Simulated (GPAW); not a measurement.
Entries from a set of simulations; values are calculated unless marked as measured.

```
Angle-resolved view of monolayer T-CdCl2
1.0
     3.85000    0.00000    0.00000
    -1.92500    3.33420    0.00000
     0.00000    0.00000   17.91000
Cl Cd
2 1
Direct
  0.33333 0.66667 0.57863
  0.00000 0.00000 0.42137
  0.66667 0.33333 0.50000
# method: DFT, PBEsol, PAW datasets of GPAW, plane waves, scalar-relativistic
# program: GPAW 26.7.0
# settings of one run: cutoff 420 eV, 12×12×1 k-mesh, Fermi-Dirac occupations, smearing width 0.02 eV, gpaw pw, DOS method Gaussian, spectral half width 0.1 eV, supercell matrix ([1, 0, 0], [0, 1, 0], [0, 0, 1]), primitive lattice ([3.85, 0.0, 0.0], [-1.925, 3.334198, 0.0], [0.0, 0.0, 17.91]) Å, weights of the smooth orbitals' Fourier coefficients, renormalised
# cost: 2 runs, 1.7 min in all on 4 MPI ranks of Intel Xeon Platinum 8259CL at 2.50GHz (Skylake/Cascade Lake), shared host (the runs of this entry)
# notes: Spin–orbit coupling is left out, which matters for the heavy atoms here. The affinity uses the Kohn–Sham gap, which is too small, so the true affinity is lower and the true ionisation potential usually higher.
# ionisation potential: 7.94 eV
# electron affinity (Kohn–Sham): 3.98 eV
```

[Logs are printed without paths, hosts, clocks, repeated set-up lines and the standing remarks that a program may print on its own settings, such as how far it seeks lower states.]

[Hosts, paths, dates, database ids (printed as entryN), source tags and the programs' standing remarks are cut or masked in the printed files.]

[Maps of the electrostatic potential energy from the unnamed code leave out the sawtooth potential of an applied field or a dipole correction, so their vacuum need not be flat; work functions include it.]
